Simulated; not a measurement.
# Charge state +2 of P_Zn in ZnS (F-43m), part 2 of 2

One charge state (+2) of a substitutional impurity in ZnS (F-43m), run in a cell of 54 host atoms with 1 Zn taken out and 1 P put in.

Plane-wave PAW DFT, r2SCAN; relaxation and single points of a defect supercell at fixed charge in a uniform background.

So far: Set-up; Relaxation, r2SCAN.

### 3. Single point on the relaxed structure

Level of this step: plane-wave PAW DFT, r2SCAN; single point of a charged defect supercell on the structure relaxed with r2SCAN; PAW set soft_1.

The relaxed structure is kept and the sampling changed to a 2×2×2 shifted mesh. This run also reports how far each state near the gap is spread, and the spin density at the nuclei.

The sampling is now a 2×2×2 shifted mesh.

The input, qp2_M1.point/input.yaml:

```yaml
crystal:
  checkpoint: "../qp2_M1.relax.run"
  host: checkpoint
total_charge: 2
basis:
  ecutwfc: 500
  xc_grid: 2
hamiltonian:
  xc: r2scan
  pseudopotentials: { kind: paw, paw: { folder: soft_1 } }
kpoints:
  mp_grid: { grid: [2, 2, 2], shift: [0.5, 0.5, 0.5] }
magnetization:
  spin_polarized: true
  initial_magnetization: 1
  spin_locking: { lock_magnetization: hard }
scf:
  occupations: { method: fermi_dirac, width: 0.01 }
  max_iter: 80
output:
  forces: true
  eigenvalues: true
  charged_corrections:
    epsilon: 6.09
    static_epsilon: 9.21
    defect_position: [0.666667, 0.333333, 0.666667]
  eigenstates: { localisation: true }
  populations: true
  efg: {}
checkpoint:
  read: "../qp2_M1.relax.run"
  write: "../qp2_M1.point.run"
  compress: false
  write_wavefunctions: false
  write_every: 100000
```

Started as:

```bash
$ dft run input.yaml --threads 4 --pin off --max-ram 15073MiB --backend cpu --events-out ev --progress --plain --runs-dir out
```

Numbers of over 12 decimals in the logs are rounded to 6 here.

Output:

```text
[...]
crystal.checkpoint: the structure is that of <dir>, a `relax` run, at its step 7: its result, under r2scan at a charge of 2 e; 54 atoms read, 0 with a starting moment; crystal.structure_sha256 for this input is
[...]
Crystal: 54 atoms, lattice volume = 1057.178 Å³
Basis set: ecut = 500 eV, 26813 PW (Γ), exchange–correlation on 180×180×180 points (8 copies of the dense FFT grid, shifted against one another)
Bands: 293, of which v1, the nominal top of the filled ones, is band 239 counted from 1 (238 counted from 0)
Symmetry: 1 space group operations
[...]
k-points: 4 of 8 (time reversal used)
[...]
Stability of the state it starts from, as read at its close in the collinear treatment: not read, because the mixer in use, unlike msr1, does not test its closes by its own steps (another_mixer); its run was given moments
Starting moments: Σ|m| = 1 μB on 54 of 54 sites; this step starts from the density that it was given
[...]
SCF iter  12: F=-111745.976283 eV  HF=-111745.976283 eV  |F-HF|=4.89e-9  |Δ(HF+E_count)|=   6.91e-9  Δρ=6.99e-7 (↑6.96e-7 ↓6.99e-7)  dr2=1.70e-8  dr2_τ=1.13e-10  dr2_m=9.52e-11  M=1.000 μB ∫|m|=1.170 μB  ethr=8.25e-12  ⟨swp⟩=4.0  Hψ=7176  notcnv=0
SCF 1 converged in 12 iterations: F = -111745.976283 eV  dr2 = 1.70e-8
[...]
this state was not tested for a lower state beside it, because the mixer in use, unlike msr1, does not test its closes by its own steps (another_mixer; see scf.mixing.algorithm and scf.lower_state_search)
SCF converged after 12 iterations
Magnetization: 1.0000 μB (239.0000 up, 238.0000 down)
Absolute magnetization: 1.1725 μB (∫|ρ↑−ρ↓|, with the PAW one-centre terms)
[...]
Per-site moments (μB) at R_I (Å): [(4.936076237191488e-5, 0.958311), (0.016092, 0.956601), (4.316628777311628e-5, 0.952227), [... 51 left out ...]
Free energy (F): -111745.976283 eV
[...]
Internal energy: -111745.976283 eV  (E = F + TS)
E sigma→0 (E₀):  -111745.976283 eV
Fermi energy:    6.674057 (↑ 7.284763, ↓ 6.169385) eV
[...]
--- Forces (eV/Å), atoms counted from 1 ---
  atom   1  Zn     0.02897683     0.01553790     0.03084307
  atom   2  S     -0.02838345    -0.03125454    -0.02630926
  [... 2 atoms left out ...]
  atom   5  Zn     0.03920309     0.00677876     0.00694273
  [... 5 atoms left out ...]
  atom  11  Zn     0.01378732     0.01057132     0.01085544
  [... 10 atoms left out ...]
  atom  22  S     -0.22080459    -0.23835695    -0.21735969
  [... 1 atom left out ...]
  atom  24  S      0.12513749     0.12343376    -0.13144014
  [... 3 atoms left out ...]
  atom  28  S      0.10945269    -0.14692040     0.10473503
  [... 8 atoms left out ...]
  atom  37  Zn     0.00696529     0.00243478     0.04182145
  [... 2 atoms left out ...]
  atom  40  S     -0.13303602     0.12347095     0.12912135
  [... 2 atoms left out ...]
  atom  43  Zn     0.01148984     0.01042687     0.01746626
  [... 3 atoms left out ...]
  atom  47  P      0.02832264     0.04267625     0.03013961
  [... 5 atoms left out ...]
  atom  53  Zn     0.01939129     0.02675043     0.01975143
  [... 1 atom left out ...]
  max |Σ_I F_I| component: 7.49e-4 eV/Å
--- PAW observables at the nuclei: V_zz in 10²¹ V/m², potentials from the cell's mean, atoms counted from 1 ---
  [... 8 lines on atoms farther from the defect left out ...]
  atom   5  Zn V_zz =    +3.966572   η = 0.2548   by run symmetry: allowed
            electrostatic potential = -3942.295034 V   contact ρ = 169878.030630 e/Å³   contact ρ_s (e/Å³): all electrons +0.016867, valence +0.019408
  [... 10 lines on atoms farther from the defect left out ...]
  atom  11  Zn V_zz =    +3.362022   η = 0.3914   by run symmetry: allowed
[...]
atom  22  S  V_zz =   +16.841667   η = 0.0276   by run symmetry: allowed
[...]
atom  24  S  V_zz =   +12.630850   η = 0.0207   by run symmetry: allowed
[...]
atom  28  S  V_zz =   +14.589773   η = 0.0232   by run symmetry: allowed
[...]
atom  37  Zn V_zz =    +4.061437   η = 0.2461   by run symmetry: allowed
[...]
atom  40  S  V_zz =   +12.590687   η = 0.0193   by run symmetry: allowed
[...]
atom  43  Zn V_zz =    +3.371397   η = 0.3878   by run symmetry: allowed
[...]
atom  47  P  V_zz =    -2.308293   η = 0.2825   by run symmetry: allowed
[...]
atom  53  Zn V_zz =    +4.491208   η = 0.4259   by run symmetry: allowed
[...]
--- Charged-cell corrections in eV (Makov–Payne, q = +2.000 e, ε = 6.090 of the electrons, 9.210 with the ions) ---
[...]
E_corr1          = +1.340772  (monopole, q²α_M/2εL)
  F Makov-Payne    = n/a  (the rows are of the electrons' constant alone; dft place-levels tells what screens the charge)
[...]
--- Band table (eV; the first three rows and the last of 8) ---
[...]
[... further k-points left out ...]
--- Löwdin populations: 54 sites ---
  site symbol       q [e]    m [muB]
     0     Zn     10.6655     0.0001
     1      S      7.1039     0.0177
  [... 2 atoms left out ...]
     4     Zn     10.6716     0.0005
  [... 5 atoms left out ...]
    10     Zn     10.6736    -0.0011
  [... 10 atoms left out ...]
    21      S      6.5958     0.0474
  [... 1 atom left out ...]
    23      S      6.7124     0.2268
  [... 3 atoms left out ...]
    27      S      6.6562     0.1437
  [... 8 atoms left out ...]
    36     Zn     10.6717     0.0005
  [... 2 atoms left out ...]
    39      S      6.7136     0.2288
  [... 2 atoms left out ...]
    42     Zn     10.6736    -0.0010
  [... 3 atoms left out ...]
    46      P      4.3711     0.2745
  [... 5 atoms left out ...]
    52     Zn     10.6759    -0.0007
  [... 1 atom left out ...]
  spilling = 0.010431 (of n_electrons = 477.000000)
```

Wall time 7.8 min (4 threads of Arm Neoverse V1, shared host); peak memory 8 GiB; 29 min of CPU time.

Under r2SCAN at a 2×2×2 shifted mesh the largest force component on this structure is 0.24 eV/Å, so it isn't at rest in these settings.

States next to the filling edge at the first k-point, on the run's own zero (eigenstates.tsv). The participation number counts the atoms that a state is spread over, of 54; bands count from 0.

| spin | band | energy (eV) | occupation | participation | largest share on | share |
| --- | --- | --- | --- | --- | --- | --- |
| down | 232 | 4.914 | 1.00 | 34.9 | S38 | 0.05 |
| down | 233 | 5.045 | 1.00 | 34.7 | S14 | 0.06 |
| down | 234 | 5.075 | 1.00 | 39.1 | S14 | 0.05 |
| down | 235 | 5.079 | 1.00 | 38.8 | S14 | 0.05 |
| down | 236 | 5.508 | 1.00 | 35.1 | S18 | 0.05 |
| down | 237 | 5.511 | 1.00 | 35.0 | S8 | 0.05 |
| down | 238 | 6.822 | 0.00 | 8.3 | P47 | 0.19 |
| down | 239 | 8.293 | 0.00 | 7.0 | P47 | 0.32 |
| down | 240 | 8.436 | 0.00 | 7.2 | P47 | 0.31 |
| down | 241 | 8.624 | 0.00 | 9.3 | P47 | 0.27 |
| down | 242 | 8.875 | 0.00 | 50.8 | S22 | 0.04 |
| up | 233 | 5.038 | 1.00 | 33.8 | S14 | 0.06 |
| up | 234 | 5.065 | 1.00 | 38.0 | S14 | 0.05 |
| up | 235 | 5.069 | 1.00 | 38.0 | S14 | 0.05 |
| up | 236 | 5.500 | 1.00 | 34.2 | S18 | 0.06 |
| up | 237 | 5.502 | 1.00 | 34.2 | S8 | 0.06 |
| up | 238 | 6.153 | 1.00 | 7.4 | P47 | 0.20 |
| up | 239 | 8.067 | 0.00 | 6.3 | P47 | 0.34 |
| up | 240 | 8.194 | 0.00 | 6.3 | P47 | 0.34 |
| up | 241 | 8.361 | 0.00 | 6.9 | P47 | 0.31 |
| up | 242 | 8.843 | 0.00 | 52.2 | S22 | 0.03 |
| up | 243 | 9.586 | 0.00 | 45.8 | Zn53 | 0.04 |

Under r2SCAN at the first k-point of a 2×2×2 shifted mesh, the highest filled state is spin up, spread over 7 of 54 atoms, and the lowest empty one, 0.67 eV above it, is spin down, spread over 8 of 54 atoms.

Valence electrons by atom (Löwdin), nearest atoms first, with the excess over far atoms of the same element, which can also hold differences between inequivalent host sites (the log counts sites from 0):

| atom | distance from the centre (Å) | electrons | excess |
| --- | --- | --- | --- |
| P47 | 0.07 | 4.371 | - |
| S22 | 2.05 | 6.596 | -0.514 |
| S28 | 2.23 | 6.656 | -0.453 |
| S24 | 2.32 | 6.712 | -0.397 |
| S40 | 2.33 | 6.714 | -0.396 |
| Zn53 | 3.84 | 10.676 | 0.009 |
| Zn43 | 3.85 | 10.674 | 0.007 |
| Zn11 | 3.85 | 10.674 | 0.007 |

The largest moments in the atoms' spheres: P47 0.16, S40 0.15, S24 0.15, S28 0.09, S22 0.03, S2 0.02 μB.

Isotropic hyperfine couplings from the contact spin densities (Fermi contact term with core polarisation, no dipolar part), the largest:

| atom | isotope | distance from the centre (Å) | contact spin density (e/Å³) | A (MHz) |
| --- | --- | --- | --- | --- |
| P47 | 31P | 0.07 | 15.1 | 4046.0 |
| S40 | 33S | 2.33 | 1.76 | 89.5 |
| S24 | 33S | 2.32 | 1.75 | 88.9 |
| S28 | 33S | 2.23 | 1.15 | 58.3 |
| S22 | 33S | 2.05 | 0.333 | 16.9 |
| S2 | 33S | 5.88 | 0.243 | 12.3 |
| S16 | 33S | 5.86 | 0.159 | 8.1 |
| S32 | 33S | 5.86 | 0.158 | 8.0 |
| Zn25 | 67Zn | 3.90 | 0.126 | 5.2 |
| Zn9 | 67Zn | 3.91 | 0.124 | 5.1 |

From the caveats of place-levels on the r2SCAN run of this state at a 2×2×2 shifted mesh, each cut to its opening words:

- charge +2 (1 μB): it parts from the run that its charge is read beside by 2 carriers, of which the mean alone is read, by its potential at epsilon 6.09, taken for that of held [...]
- charge +2 (1 μB): its alignment with the host at atomic sites is doubtful: the mean over the far sites moves by -0.1280 eV from their farther parts to their nearer, more than [...]
- charge +2 (1 μB): flagged: stability check not made

### 4. What came out

```yaml
charge: +2
total_moment: 1.00 μB, locked in the input
energy_gained_in_the_first_finished_relaxation_of_this_state_as_set_up: 1.38 eV, from the randomly displaced start
largest_displacement_from_the_ideal_sites: 0.29 Å
neighbours_of_p47: S 2.12, S 2.21, S 2.30, S 2.30, Zn 3.79, Zn 3.79, Zn 3.79 Å
correction_by_place_levels_image_charge_and_alignment_r2scan: 0.76 eV
move_of_p47_off_its_site: 0.07 Å
highest_filled_state_at_the_first_k_point: spin up, spread over 7 of 54 atoms
lowest_empty_state_at_the_first_k_point: 0.67 eV above it, spin down, spread over 8 of 54 atoms
largest_moment_in_an_atom_s_sphere: 0.16 μB on P47; 2 others come within a tenth of that
```

What this shows: At charge +2 the cell relaxes by 1.38 eV from its start (a figure that depends in part on that start) in its first finished relaxation; after the last one (r2SCAN) atoms stand up to 0.29 Å from the ideal sites; at the first k-point the highest filled state is spread over 7 of 54 atoms and the lowest empty one lies 0.67 eV above it. place-levels (r2SCAN) holds charge +2 at 1 μB, and puts (+2/+1) at 0.36 eV above the valence top, with a gap of 2.70 eV. The energy fell by 1.384 eV from the randomly displaced start; against the sites as typed, S22 ends farthest off, by 0.29 Å, once the mean shift is taken out. Against a neutral run at the same places, place-levels reads the difference in charge as narrow (1.48 Å where it is widest against the cell, wide from 1.62 Å); the carrier so read can be that of either run. Limits: r2SCAN makes the gap too small and tends to spread out bound carriers; force components of up to 0.24 eV/Å remain in a run at the final settings.

[Logs are printed without paths, hosts, clocks, repeated set-up lines and the standing remarks that a program may print on its own settings, such as how far it seeks lower states.]

[Hosts, paths, dates, database ids (printed as entryN), source tags and the programs' standing remarks are cut or masked in the printed files.]

[A defect's name tells the site on which it was built; relaxed atoms can leave that site.]

[For some hosts the program warned that the k-mesh of the response run may be too coarse for force constants and the static dielectric constant; such warnings are not shown here.]
